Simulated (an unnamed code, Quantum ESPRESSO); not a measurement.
**MgO: band edges in two programs**

Aim: do two plane-wave programs agree on the gap, masses and deformation potentials of MgO?

Calculated with Quantum ESPRESSO 7.5 and the unnamed code; DFT PBEsol, scalar-relativistic, plane waves, PseudoDojo norm-conserving pseudopotentials.

### Step 1. Set-up

Symmetry: P6_3/mmc, No. 194, hexagonal system. The conventional cell has a = 3.492 Å, b = 3.492 Å, c = 4.194 Å, α = 90.00°, β = 90.00°, γ = 120.00°. Mg has 5 O at 2.02 to 2.10 Å nearest. Nearest to O lie 5 Mg at 2.02 to 2.10 Å. Farther neighbours and most contacts between anions are not listed.

### Step 2. Ground state, Quantum ESPRESSO

The self-consistent density of the unstrained cell, on which its band runs build.

scf.in reads:

```
&CONTROL
  calculation = 'scf'
  prefix      = 'x'
  outdir      = './tmp'
  pseudo_dir  = './pseudo'
  tprnfor     = .true.
  tstress     = .true.
/
&SYSTEM
  ibrav       = 0
  nat         = 4
  ntyp        = 2
  ecutwfc     = 84.0
  occupations = 'fixed'
  nbnd        = 18
/
&ELECTRONS
  conv_thr         = 1.0d-12
  mixing_beta      = 0.7
  electron_maxstep = 100
/
ATOMIC_SPECIES
 Mg     24.3050  Mg.upf
 O      15.9990  O.upf
CELL_PARAMETERS angstrom
     3.492436128    0.000000000    0.000000000
    -1.746218064    3.024538408    0.000000000
     0.000000000    0.000000000    4.194192828
ATOMIC_POSITIONS crystal
 Mg     0.666666667   0.333333333   0.750000000
 Mg     0.333333333   0.666666667   0.250000000
 O      0.666666667   0.333333333   0.250000000
 O      0.333333333   0.666666667   0.750000000
K_POINTS automatic
 9 9 6 0 0 0
```

On the command line:

```console
$ OMP_NUM_THREADS=1 mpirun -n 4 pw.x -nk 4 -in scf.in > scf.out
```

The program printed:

```text
Program PWSCF v.7.5

     This program is part of the open-source Quantum ESPRESSO suite
     for quantum simulation of materials; please cite
         "P. Giannozzi et al., J. Phys.:Condens. Matter 21 395502 (2009);
         "P. Giannozzi et al., J. Phys.:Condens. Matter 29 465901 (2017);
         "P. Giannozzi et al., J. Chem. Phys. 152 154105 (2020);
     in publications or presentations arising from this work. More details at

     Message from routine setup:
     using ibrav=0 with symmetry is DISCOURAGED, use correct ibrav instead

     G-vector sticks info
     --------------------
     sticks:   dense  smooth     PW     G-vecs:    dense   smooth      PW
     Sum        1015    1015    301                31061    31061    4945

     Using Slab Decomposition

     bravais-lattice index     =            0
     lattice parameter (alat)  =       6.5997  a.u.
     unit-cell volume          =     298.9734 (a.u.)^3
     number of atoms/cell      =            4
     number of atomic types    =            2
     number of electrons       =        32.00
     number of Kohn-Sham states=           18
     kinetic-energy cutoff     =      84.0000  Ry
     charge density cutoff     =     336.0000  Ry
     scf convergence threshold =      1.0E-12
     mixing beta               =       0.7000
     number of iterations used =            8  plain     mixing
     Exchange-correlation= PBESOL
                           (   1   4  10   8   0   0   0)

     celldm(1)=   6.599748  celldm(2)=   0.000000  celldm(3)=   0.000000
     celldm(4)=   0.000000  celldm(5)=   0.000000  celldm(6)=   0.000000

     crystal axes: (cart. coord. in units of alat)
               a(1) = (   1.000000   0.000000   0.000000 )
               a(2) = (  -0.500000   0.866025   0.000000 )
               a(3) = (   0.000000   0.000000   1.200936 )

     reciprocal axes: (cart. coord. in units 2 pi/alat)
               b(1) = (  1.000000  0.577350 -0.000000 )
               b(2) = (  0.000000  1.154701  0.000000 )
               b(3) = (  0.000000 -0.000000  0.832684 )

     PseudoPot. # 1 for Mg read from file:
     ./pseudo/Mg.upf
     Pseudo is Norm-conserving, Zval = 10.0
     Using radial grid of 1510 points,  4 beta functions with:
                l(1) =   0
                l(2) =   0
                l(3) =   1
                l(4) =   1

     PseudoPot. # 2 for O  read from file:
     ./pseudo/O.upf
     Pseudo is Norm-conserving + core correction, Zval =  6.0
     Using radial grid of  936 points,  5 beta functions with:
                l(1) =   0
                l(2) =   0
                l(3) =   1
                l(4) =   1
                l(5) =   2

     atomic species   valence    mass     pseudopotential
     Mg               10.00    24.30500     Mg( 1.00)
     O                 6.00    15.99900     O ( 1.00)

     24 Sym. Ops., with inversion, found (12 have fractional translation)

   Cartesian axes

     site n.     atom                  positions (alat units)
         1        Mg     tau(   1) = (   0.5000000   0.2886751   0.9007021  )
         2        Mg     tau(   2) = (  -0.0000000   0.5773503   0.3002340  )
         3        O      tau(   3) = (   0.5000000   0.2886751   0.3002340  )
         4        O      tau(   4) = (  -0.0000000   0.5773503   0.9007021  )

     number of k points=    48
                       cart. coord. in units 2pi/alat
        k(    1) = (   0.0000000   0.0000000   0.0000000), wk =   0.0041152
        k(    2) = (   0.0000000   0.0000000   0.1387806), wk =   0.0082305
        k(    3) = (   0.0000000   0.0000000   0.2775612), wk =   0.0082305
        k(    4) = (   0.0000000   0.0000000  -0.4163419), wk =   0.0041152
        k(    5) = (   0.0000000   0.1283001   0.0000000), wk =   0.0246914
        k(    6) = (   0.0000000   0.1283001   0.1387806), wk =   0.0493827
        k(    7) = (   0.0000000   0.1283001   0.2775612), wk =   0.0493827
        k(    8) = (   0.0000000   0.1283001  -0.4163419), wk =   0.0246914
        k(    9) = (   0.0000000   0.2566001   0.0000000), wk =   0.0246914
        k(   10) = (   0.0000000   0.2566001   0.1387806), wk =   0.0493827
        k(   11) = (   0.0000000   0.2566001   0.2775612), wk =   0.0493827
        k(   12) = (   0.0000000   0.2566001  -0.4163419), wk =   0.0246914
        k(   13) = (   0.0000000   0.3849002   0.0000000), wk =   0.0246914
        k(   14) = (   0.0000000   0.3849002   0.1387806), wk =   0.0493827
        k(   15) = (   0.0000000   0.3849002   0.2775612), wk =   0.0493827
        k(   16) = (   0.0000000   0.3849002  -0.4163419), wk =   0.0246914
[...]
k(   41) = (   0.2222222   0.5132002   0.0000000), wk =   0.0493827
        k(   42) = (   0.2222222   0.5132002   0.1387806), wk =   0.0987654
        k(   43) = (   0.2222222   0.5132002   0.2775612), wk =   0.0987654
        k(   44) = (   0.2222222   0.5132002  -0.4163419), wk =   0.0493827
        k(   45) = (   0.3333333   0.5773503   0.0000000), wk =   0.0082305
        k(   46) = (   0.3333333   0.5773503   0.1387806), wk =   0.0164609
        k(   47) = (   0.3333333   0.5773503   0.2775612), wk =   0.0164609
        k(   48) = (   0.3333333   0.5773503  -0.4163419), wk =   0.0082305

     Dense  grid:    31061 G-vectors     FFT dimensions: (  40,  40,  48)

     Initial potential from superposition of free atoms

     starting charge      31.9984, renormalised to      32.0000
     Starting wfcs are   18 randomized atomic wfcs

     per-process dynamical memory:    36.5 Mb

     Self-consistent Calculation

     iteration #  1     ecut=    84.00 Ry     beta= 0.70
     Davidson diagonalization with overlap
     ethr =  1.00E-02,  avg # of iterations =  4.0

     total energy              =    -303.20273444 Ry
     estimated scf accuracy    <       0.95386429 Ry

     iteration #  2     ecut=    84.00 Ry     beta= 0.70
     Davidson diagonalization with overlap
     ethr =  2.98E-03,  avg # of iterations =  2.5

     total energy              =    -303.45429404 Ry
     estimated scf accuracy    <       0.96527174 Ry

     iteration #  3     ecut=    84.00 Ry     beta= 0.70
     Davidson diagonalization with overlap
     ethr =  2.98E-03,  avg # of iterations =  2.1

     total energy              =    -303.62762879 Ry
     estimated scf accuracy    <       0.00487528 Ry

     iteration #  4     ecut=    84.00 Ry     beta= 0.70
     Davidson diagonalization with overlap
     ethr =  1.52E-05,  avg # of iterations =  3.6

     total energy              =    -303.62886030 Ry
     estimated scf accuracy    <       0.00470801 Ry

     iteration #  5     ecut=    84.00 Ry     beta= 0.70
[...]
Davidson diagonalization with overlap
     ethr =  7.41E-07,  avg # of iterations =  2.0

     total energy              =    -303.62932289 Ry
     estimated scf accuracy    <       0.00003147 Ry

     iteration #  7     ecut=    84.00 Ry     beta= 0.70
     Davidson diagonalization with overlap
     ethr =  9.84E-08,  avg # of iterations =  2.0

     total energy              =    -303.62932422 Ry
     estimated scf accuracy    <       0.00000329 Ry

     iteration #  8     ecut=    84.00 Ry     beta= 0.70
     Davidson diagonalization with overlap
     ethr =  1.03E-08,  avg # of iterations =  2.0

     total energy              =    -303.62932495 Ry
     estimated scf accuracy    <          1.9E-09 Ry

     iteration #  9     ecut=    84.00 Ry     beta= 0.70
     Davidson diagonalization with overlap
     ethr =  5.95E-12,  avg # of iterations =  3.1

     total energy              =    -303.62932495 Ry
     estimated scf accuracy    <          1.5E-09 Ry

     iteration # 10     ecut=    84.00 Ry     beta= 0.70
     Davidson diagonalization with overlap
     ethr =  4.73E-12,  avg # of iterations =  2.2

     total energy              =    -303.62932495 Ry
     estimated scf accuracy    <          9.9E-10 Ry

     iteration # 11     ecut=    84.00 Ry     beta= 0.70
     Davidson diagonalization with overlap
     ethr =  3.09E-12,  avg # of iterations =  2.1

     End of self-consistent calculation

          k = 0.0000 0.0000 0.0000 (  3899 PWs)   bands (ev):

   -65.9881 -65.9757 -33.0002 -32.9818 -32.9818 -32.9549 -32.9549 -32.9254
   -10.8294  -9.4215   2.3056   4.2221   4.2221   5.1470   5.1470   5.9421
     9.2474  15.2854

          k = 0.0000 0.0000 0.1388 (  3917 PWs)   bands (ev):

   -65.9873 -65.9766 -32.9958 -32.9799 -32.9799 -32.9567 -32.9567 -32.9310
   -10.7340  -9.5127   2.4297   4.2796   4.2796   5.0807   5.0807   5.4305
     9.7970  14.7714

          k = 0.0000 0.0000 0.2776 (  3881 PWs)   bands (ev):

   -65.9850 -65.9788 -32.9833 -32.9750 -32.9750 -32.9616 -32.9616 -32.9460
   -10.4732  -9.7658   2.8251   4.4399   4.4399   4.4481   4.9026   4.9026
    10.9450  13.6211

          k = 0.0000 0.0000-0.4163 (  3912 PWs)   bands (ev):

   -65.9819 -65.9819 -32.9683 -32.9683 -32.9683 -32.9683 -32.9653 -32.9653
   -10.1178 -10.1178   3.5151   3.5151   4.6667   4.6667   4.6667   4.6667
    12.2734  12.2734

          k = 0.0000 0.1283 0.0000 (  3899 PWs)   bands (ev):

   -65.9877 -65.9760 -32.9981 -32.9832 -32.9828 -32.9573 -32.9547 -32.9272
   -10.7658  -9.4295   2.4019   4.0244   4.1256   4.8409   5.2035   5.8428
     9.7805  15.6044

          k = 0.0000 0.1283 0.1388 (  3900 PWs)   bands (ev):

   -65.9869 -65.9768 -32.9962 -32.9809 -32.9792 -32.9603 -32.9566 -32.9314
   -10.6737  -9.5139   2.4755   4.1206   4.1909   4.6215   5.1238   5.6081
    10.1973  14.9803

          k = 0.0000 0.1283 0.2776 (  3909 PWs)   bands (ev):

   -65.9848 -65.9789 -32.9899 -32.9757 -32.9693 -32.9681 -32.9617 -32.9420
   -10.4225  -9.7502   2.7453   3.9518   4.3738   4.4457   4.9119   5.1983
    11.1709  13.7333

          k = 0.0000 0.1283-0.4163 (  3904 PWs)   bands (ev):

   -65.9818 -65.9818 -32.9796 -32.9796 -32.9687 -32.9687 -32.9556 -32.9556
   -10.0828 -10.0828   3.2650   3.2650   4.6356   4.6356   4.7983   4.7983
    12.3971  12.3971

          k = 0.0000 0.2566 0.0000 (  3887 PWs)   bands (ev):

[...]
10.9087  16.1118

          k = 0.0000 0.2566 0.1388 (  3893 PWs)   bands (ev):

[...]
11.1180  15.2757

          k = 0.0000 0.2566 0.2776 (  3896 PWs)   bands (ev):

[...]
11.7259  13.9074

          k = 0.0000 0.2566-0.4163 (  3892 PWs)   bands (ev):

[...]
12.6796  12.6796

          k = 0.0000 0.3849 0.0000 (  3873 PWs)   bands (ev):

[...]
12.0280  15.3649

          k = 0.0000 0.3849 0.1388 (  3890 PWs)   bands (ev):

[...]
12.0822  14.8692

          k = 0.0000 0.3849 0.2776 (  3887 PWs)   bands (ev):

[...]
12.3482  13.8460

          k = 0.0000 0.3849-0.4163 (  3878 PWs)   bands (ev):

[...]
12.9485  12.9485

          k = 0.0000 0.5132 0.0000 (  3892 PWs)   bands (ev):

[...]
k = 0.0000 0.5132 0.1388 (  3888 PWs)   bands (ev):

[...]
k = 0.0000 0.5132 0.2776 (  3878 PWs)   bands (ev):

[...]
k = 0.0000 0.5132-0.4163 (  3850 PWs)   bands (ev):

[...]
k = 0.1111 0.1925 0.0000 (  3895 PWs)   bands (ev):

[...]
k = 0.1111 0.1925-0.4163 (  3884 PWs)   bands (ev):

[...]
k = 0.1111 0.3208-0.4163 (  3892 PWs)   bands (ev):

[...]
k = 0.1111 0.4491-0.4163 (  3876 PWs)   bands (ev):

[...]
k = 0.1111 0.5774-0.4163 (  3862 PWs)   bands (ev):

[...]
k = 0.2222 0.3849 0.1388 (  3881 PWs)   bands (ev):

[...]
k = 0.2222 0.3849 0.2776 (  3882 PWs)   bands (ev):

[...]
k = 0.2222 0.3849-0.4163 (  3890 PWs)   bands (ev):

[...]
k = 0.2222 0.5132 0.0000 (  3899 PWs)   bands (ev):

[...]
12.9703  15.0701

          k = 0.2222 0.5132 0.1388 (  3879 PWs)   bands (ev):

[...]
13.0481  14.7236

          k = 0.2222 0.5132 0.2776 (  3881 PWs)   bands (ev):

[...]
13.2754  14.1622

          k = 0.2222 0.5132-0.4163 (  3878 PWs)   bands (ev):

[...]
13.6524  13.6524

          k = 0.3333 0.5774 0.0000 (  3900 PWs)   bands (ev):

   -65.9811 -65.9811 -32.9977 -32.9824 -32.9824 -32.9613 -32.9613 -32.9560
    -9.8515  -9.8515   2.3098   3.7561   3.7561   4.1335   4.1335   5.0512
    13.0959  14.8241

          k = 0.3333 0.5774 0.1388 (  3891 PWs)   bands (ev):

   -65.9811 -65.9811 -32.9949 -32.9928 -32.9928 -32.9588 -32.9514 -32.9514
    -9.8315  -9.8315   2.4479   3.1286   3.1286   4.7664   4.7664   4.7963
    13.2030  14.7207

          k = 0.3333 0.5774 0.2776 (  3885 PWs)   bands (ev):

   -65.9811 -65.9811 -33.0053 -33.0053 -32.9872 -32.9664 -32.9399 -32.9399
    -9.7910  -9.7910   2.5555   2.5555   2.8481   4.1766   5.3507   5.3507
    13.5054  14.3979

          k = 0.3333 0.5774-0.4163 (  3864 PWs)   bands (ev):

   -65.9811 -65.9811 -33.0101 -33.0101 -32.9768 -32.9768 -32.9356 -32.9356
    -9.7705  -9.7705   2.3432   2.3432   3.4605   3.4605   5.5689   5.5689
    13.9419  13.9419

     highest occupied, lowest unoccupied level (ev):     5.9421    9.2474

!    total energy              =    -303.62932495 Ry
     estimated scf accuracy    <          5.1E-13 Ry

     The total energy is the sum of the following terms:
     one-electron contribution =    -181.80860221 Ry
     hartree contribution      =      96.92021774 Ry
     xc contribution           =     -48.10867141 Ry
     ewald contribution        =    -170.63226907 Ry

     convergence has been achieved in  11 iterations

     Forces acting on atoms (cartesian axes, Ry/au):

     atom    1 type  1   force =     0.00000000    0.00000000    0.00000000
     atom    2 type  1   force =     0.00000000    0.00000000    0.00000000
     atom    3 type  2   force =     0.00000000    0.00000000   -0.00000000
     atom    4 type  2   force =    -0.00000000   -0.00000000    0.00000000

     Total force =     0.000000     Total SCF correction =     0.000000

     Computing stress (Cartesian axis) and pressure

          total   stress  (Ry/bohr**3)                   (kbar)     P=        0.11
   0.00000055   0.00000000   0.00000000            0.08        0.00        0.00
   0.00000000   0.00000055   0.00000000            0.00        0.08        0.00
   0.00000000   0.00000000   0.00000106            0.00        0.00        0.16

     Writing all to output data dir ./tmp/x.save/ :
     XML data file, charge density, pseudopotentials, collected wavefunctions

   JOB DONE.
```

The job ended after 14 s (4 MPI ranks of Arm Neoverse V1, shared host; peak memory 0.08 GiB).

This step gave:

```
free energy                  : -4131.0874 eV
energy per atom              : -1032.7719 eV
volume per atom              : 11.08 Å³
pressure                     : 0.01067 GPa
gap on the ground-state mesh : 3.305 eV
```

At this level the gap is 3.31 eV on the k-mesh of the self-consistent run, which can miss the band edges.

(Part 1 of 5 ends here.)

[Launcher and loader lines and one remark on files are left out of these logs.]

[Logs are printed without paths, hosts, clocks, repeated set-up lines and the standing remarks that a program may print on its own settings, such as how far it seeks lower states.]

[Hosts, paths, dates, database ids (printed as entryN), source tags and the programs' standing remarks are cut or masked in the printed files.]
